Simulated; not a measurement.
# Monolayer Bi2Se3: surface electronic structure, part 3 of 3

Aim: the bands that angle-resolved photoemission would see on monolayer Bi2Se3, and the vacuum level. Spin–orbit coupling is left out of the bands unless a step names it.

DFT, PBE, plane-wave PAW, default files, scalar-relativistic.

So far, gap on the k-mesh (eV): step 2 (the crystal that the slab is cut from) 0.215.

## 4. Bands by layer (continued)

Shapes are the site's partial DOS without matrix elements, which overweights lines from ligand s bands. Emission peaks, by row:

| line | energy (eV) | height (%) |
| --- | --- | --- |
| Se K-beta valence | -1.146 | 100 |
| Se K-beta valence, E along x | -1.146 | 97.19 |
| Se K-beta valence, E along y | -1.146 | 97.19 |
| Se K-beta valence, E along z | -1.146 | 105.6 |
| Se L3-N1 | -11.9 | 100 |

Recipe: projected DOS times atomic cross section and asymmetry factor (linear light, 54.7° from the polarisation), occupied states only, Fermi edge at 20 K, a Lorentzian width of 0.05 eV growing by 0.08 eV per eV of binding energy, and a resolution of 0.15 eV. Each atom is damped by exp[−depth/(λ cos θ)], θ = 0° from the normal, λ from the universal curve. Curves are cut 10 eV under the photon energy, above any shell that the free atom's threshold puts out of reach, or at the lower edge of the window: 10.6 eV at 21.2 eV, 24.4 eV at 150 eV, 24.4 eV at 600 eV, 24.4 eV at 1486.7 eV and 24.4 eV at 9251.7 eV. Matrix elements of the solid and inelastic losses aren't modelled, nor non-dipole terms, which matter above 3 keV.

How the area divides among the shells (%):

| shell | 21.2 eV | 150 eV | 600 eV | 1486.7 eV | 9251.7 eV |
| --- | --- | --- | --- | --- | --- |
| Se 4s | 0.0 | 13.1 | 8.5 | 6.3 | 10.4 |
| Se 4p | 79.4 | 16.8 | 16.2 | 9.6 | 5.1 |
| Bi 6s | 3.8 | 2.5 | 2.4 | 2.2 | 7.0 |
| Bi 6p | 16.8 | 2.1 | 1.7 | 1.8 | 4.6 |
| Bi 5d | 0.0 | 65.4 | 71.1 | 80.1 | 72.9 |

Regions along c: top from 12.2 to 18.5 Å, middle from 9.7 to 12.2 Å.

States with weight above 0.08 nearest the zero at K of the zone, within the window kept, -4.6 to 5.0 eV (levels that the program groups as degenerate share a row):

| E (eV) | weight, total | weight, top | weight, middle |
| --- | --- | --- | --- |
| -4.19 | 1.00 | 0.36 | 0.27 |
| -3.66 | 2.00 | 0.47 | 1.06 |
| -3.13 | 1.00 | 0.48 | 0.04 |
| -2.18 | 2.00 | 0.88 | 0.23 |
| -1.22 | 1.00 | 0.31 | 0.38 |
| -0.31 | 2.00 | 0.64 | 0.72 |
| 2.42 | 1.00 | 0.44 | 0.12 |
| 3.19 | 2.00 | 0.81 | 0.39 |
| 4.47 | 1.00 | 0.36 | 0.27 |
| 4.88 | 2.00 | 0.59 | 0.82 |

States with weight above 0.08 nearest the zero at Γ of the zone, within the window kept, -4.6 to 5.0 eV (levels that the program groups as degenerate share a row):

| E (eV) | weight, total | weight, top | weight, middle |
| --- | --- | --- | --- |
| -1.63 | 1.00 | 0.26 | 0.48 |
| -1.21 | 2.00 | 0.52 | 0.96 |
| -0.94 | 2.00 | 0.97 | 0.07 |
| -0.65 | 1.00 | 0.44 | 0.11 |
| -0.58 | 2.00 | 0.59 | 0.82 |
| -0.31 | 1.00 | 0.43 | 0.14 |
| 0.97 | 1.00 | 0.31 | 0.38 |
| 2.23 | 2.00 | 0.79 | 0.41 |
| 2.73 | 1.00 | 0.29 | 0.42 |
| 3.25 | 2.00 | 0.82 | 0.36 |

States with weight above 0.08 nearest the zero at M of the zone, within the window kept, -4.6 to 5.0 eV (levels that the program groups as degenerate share a row):

| E (eV) | weight, total | weight, top | weight, middle |
| --- | --- | --- | --- |
| -2.98 | 1.00 | 0.27 | 0.47 |
| -2.69 | 1.00 | 0.30 | 0.41 |
| -1.99 | 1.00 | 0.48 | 0.04 |
| -1.69 | 1.00 | 0.42 | 0.16 |
| -0.94 | 1.00 | 0.33 | 0.34 |
| -0.73 | 1.00 | 0.27 | 0.47 |
| -0.49 | 1.00 | 0.38 | 0.24 |
| 1.79 | 1.00 | 0.41 | 0.18 |
| 2.91 | 1.00 | 0.41 | 0.18 |
| 2.98 | 1.00 | 0.39 | 0.21 |

The largest force component on a free atom is 0.097 eV/Å. The relaxation held a dispersion term that this run leaves out, so the two needn't agree; the term doesn't enter the levels.

## 5. Density and potential on the grid

The density, the localisation function and the potential are written on the grid, to look at the bonding.

input.yaml

```yaml
crystal:
  lattice:
    - [4.1430000001, 0.0, 0.0]
    - [-2.0715, 3.5879432479, 0.0]
    - [0.0, 0.0, 21.9661842666]
  atoms:
    - { symbol: Se, position: [0.3333333333, 0.6666666667, 0.6593777332] }
    - { symbol: Bi, position: [0.0, 0.0, 0.5877358464] }
    - { symbol: Se, position: [0.6666666667, 0.3333333333, 0.5] }
    - { symbol: Bi, position: [0.3333333333, 0.6666666667, 0.4122641536] }
    - { symbol: Se, position: [0.0, 0.0, 0.3406222668] }
kpoints:
  mp_grid: { grid: [6, 6, 1] }
scf:
  occupations: { method: fermi_dirac, width: 0.02 }
  n_extra_bands: 8
hamiltonian:
  xc: pbe
  pseudopotentials: { kind: paw }
output:
  forces: true
  write_density: true
  write_potential: true
  elf: true
  volumetric_format: npy
```

Command:

```
dft run input.yaml --threads 2 --pin off --max-ram 6144MiB --backend cpu --events-out ev --progress --plain --runs-dir out
```

Numbers of over 12 decimals in the logs are rounded to 6 here.

Output:

```text
[...]
Crystal: 5 atoms, lattice volume = 326.524 Å³
Basis set: ecut = 420 eV, 6289 PW (Γ), exchange–correlation on 60×60×300 points (8 copies of the dense FFT grid, shifted against one another)
Bands: 47, of which v1, the nominal top of the filled ones, is band 39 counted from 1 (38 counted from 0)
Symmetry: 12 space group operations
[...]
k-points: 7 of 36
[...]
SCF iter   1: F=—  HF=-41202.258848 eV  |F-HF|=—  |Δ(HF+E_count)|=         —  Δρ=8.13e-4  dr2=4.45e-3  ethr=1.77e-3  ⟨swp⟩=10.0  Hψ=1504  notcnv=0
[...]
SCF iter   7: F=-41202.260138 eV  HF=-41202.260138 eV  |F-HF|=1.99e-7  |Δ(HF+E_count)|=   1.13e-6  Δρ=3.62e-6  dr2=3.85e-8  ethr=1.28e-10  ⟨swp⟩=18.7  Hψ=2699  notcnv=0
SCF 1 converged in 7 iterations: F = -41202.260138 eV  dr2 = 3.85e-8
[...]
SCF converged after 7 iterations
Free energy (F): -41202.260138 eV
[...]
Internal energy: -41202.260138 eV  (E = F + TS)
E sigma→0 (E₀):  -41202.260138 eV
Fermi energy:    0.747491 eV
[...]
--- Forces (eV/Å), atoms counted from 1 ---
  atom   1  Se    -0.00000000     0.00000000     0.09679383
  atom   2  Bi     0.00000000    -0.00000000     0.09499555
  atom   3  Se    -0.00000000     0.00000000    -0.00000000
  atom   4  Bi    -0.00000000     0.00000000    -0.09499555
  atom   5  Se     0.00000000    -0.00000000    -0.09679383
  max |Σ_I F_I| component: 3.24e-17 eV/Å
--- Band table (eV; the first three rows and the last of 7) ---
  k-point 0: bands = [... 35 lower, -0.4102, -0.3376, -0.3376, -0.0640, 1.2152, 2.4759, 2.4759, 2.9770, ... 4 higher]
  k-point 1: bands = [... 35 lower, -0.9453, -0.2842, -0.0274, 0.2438, 1.9524, 2.7693, 2.8339, 3.1551, ... 4 higher]
  k-point 2: bands = [... 35 lower, -1.1703, -0.7443, -0.4040, 0.0566, 2.0221, 3.1329, 3.3119, 3.8111, ... 4 higher]
  k-point 6: bands = [... 35 lower, -1.9331, -0.9751, -0.0650, -0.0650, 2.6670, 3.4295, 3.4295, 4.7170, ... 4 higher]
```

Wall time 6.8 s (2 threads of Arm Neoverse N1, shared host); peak memory 0.6 GiB; 13 s of CPU time.

Numbers from this step:

| Item | Value |
| --- | --- |
| ionisation potential, upper face | 6.027 eV |
| ionisation potential, lower face | 6.027 eV |

Electrostatic potential energy in the ca plane at fractional y = 0.667, with atoms of Se and Bi within 0.2 Å of it. With pseudopotentials it is smooth inside the atoms' cores, unlike the true potential.

Ten even steps from '0' (-38 eV) to '9' (6 eV), each cell a mean:
```
99999999999999999999889999999888887788999999
99999999999999999998889999999888887778999999
99999999999999999999889999999888887788999999
99999999999999999999998888899999988888889999
99999999999999999999987544689999999888766899
99999999999999999999974000278999999986454589
99999999999999999999861000058999999984576479
99999999999999999999861000058999999974676479
99999999999999999999873000268999999985454589
99999999999999999999987434689999999988656899
99999999999999999999998877899999988888889999
```
Columns run along c (16.0 Å, from fractional 0.01 to 0.74 of the cell; values clipped at the 3rd and 97th percentile), rows up along a (4.1 Å). Atoms in or near the plane, at fractional coordinates: Se at (0.66, 0.33), Bi at (0.41, 0.33).

ELF in the ca plane at fractional y = 0.667, with atoms of Se and Bi within 0.2 Å of it. It is the smooth field of the valence electrons, not physical close to the nuclei.

Ten even steps from '0' (0.00) to '9' (0.85), each cell a mean:
```
00000000000000024678775311146775333332232210
00000000000000124788876310157886333432110000
00000000000000024678775311147876333332222110
00000000000000012456654333224664222334677653
00000000000000000123333444432332111257899986
00000000000000000001234434542110001378878998
00000000000000000000134221453100001578536999
00000000000000000000134221453100001578525999
00000000000000000001234423542100001478878998
00000000000000000123333455432222111257899987
00000000000000012456653333224554222235677753
```
Columns run along c (16.0 Å, from fractional 0.01 to 0.74 of the cell), rows up along a (4.1 Å). Atoms in or near the plane, at fractional coordinates: Se at (0.66, 0.33), Bi at (0.41, 0.33).

Valence density in the ca plane at fractional y = 0.667, with atoms of Se and Bi within 0.2 Å of it. It is the smooth field of the valence electrons, not physical close to the nuclei.

Ten steps, logarithmic in the rise over the least value, from '0' (0 e/Å³) to '9' (30 e/Å³), each cell a mean:
```
00000000000000000001110000001111111110000000
00000000000000000001110000001111111110000000
00000000000000000001110000001111111110000000
00000000000000000000111111000000000111110000
00000000000000000000011232110000000011222100
00000000000000000000012455310000000012454210
00000000000000000000014666520000000013798410
00000000000000000000014666520000000013798420
00000000000000000000013555310000000012465310
00000000000000000000011233210000000011222100
00000000000000000000011111000000000011111000
```
Columns run along c (16.0 Å, from fractional 0.01 to 0.74 of the cell), rows up along a (4.1 Å). Atoms in or near the plane, at fractional coordinates: Se at (0.66, 0.33), Bi at (0.41, 0.33).

## 6. What came out

| Item | Value |
| --- | --- |
| ionisation potential | 5.96 eV |
| electron affinity (Kohn–Sham) | 5.06 eV |

**Reading.** The valence top of monolayer Bi2Se3 lies 5.96 eV below the vacuum and the lowest empty level 5.06 eV. The gap on the path is indirect, from a point between Γ and M to Γ. The scalar-relativistic gap is 0.69 eV wider than in the crystal as given, the usual direction, since the bands that disperse along the stacking narrow in few sheets; relaxation of the sheet may add to it. At 21.2 eV the valence spectrum has its highest listed peaks within 10.2 eV at 0.2 eV (Se 4p), 0.6 eV (Se 4p), 0.9 eV (Se 4p), 1.8 eV (Se 4p) and 2.2 eV (Se 4p). At 1486.7 eV the valence spectrum has its highest listed peaks within 13 eV at 0.2 eV (Se 4p), 0.6 eV (Se 4p), 0.9 eV (Se 4p), 1.8 eV (Se 4p) and 2.2 eV (Se 4p), and the deeper Bi 5d line at 22.5 eV is higher still (without the spin–orbit splitting that a measurement shows). The shell named is the one with most of the intensity, cross sections included, not always the one with most states there. The in-plane lattice is the parent's, not this functional's own, and band edges are sensitive to such strain. Where the k-mesh misses a band edge that the path finds, ionisation potential and affinity are moved to the path's edges (step: bands). Semilocal functionals put filled localised shells such as Bi 5d too near the top of the filled states. Spin–orbit coupling is left out, which matters for the heavy atoms here. The affinity uses the Kohn–Sham gap, which is too small, so the true affinity is lower and the true ionisation potential usually higher.

[Logs are printed without paths, hosts, clocks, repeated set-up lines and the standing remarks that a program may print on its own settings, such as how far it seeks lower states.]

[Hosts, paths, dates, database ids (printed as entryN), source tags and the programs' standing remarks are cut or masked in the printed files.]

[Maps of the electrostatic potential energy from the program leave out the sawtooth potential of an applied field or a dipole correction, so their vacuum need not be flat; work functions include it.]
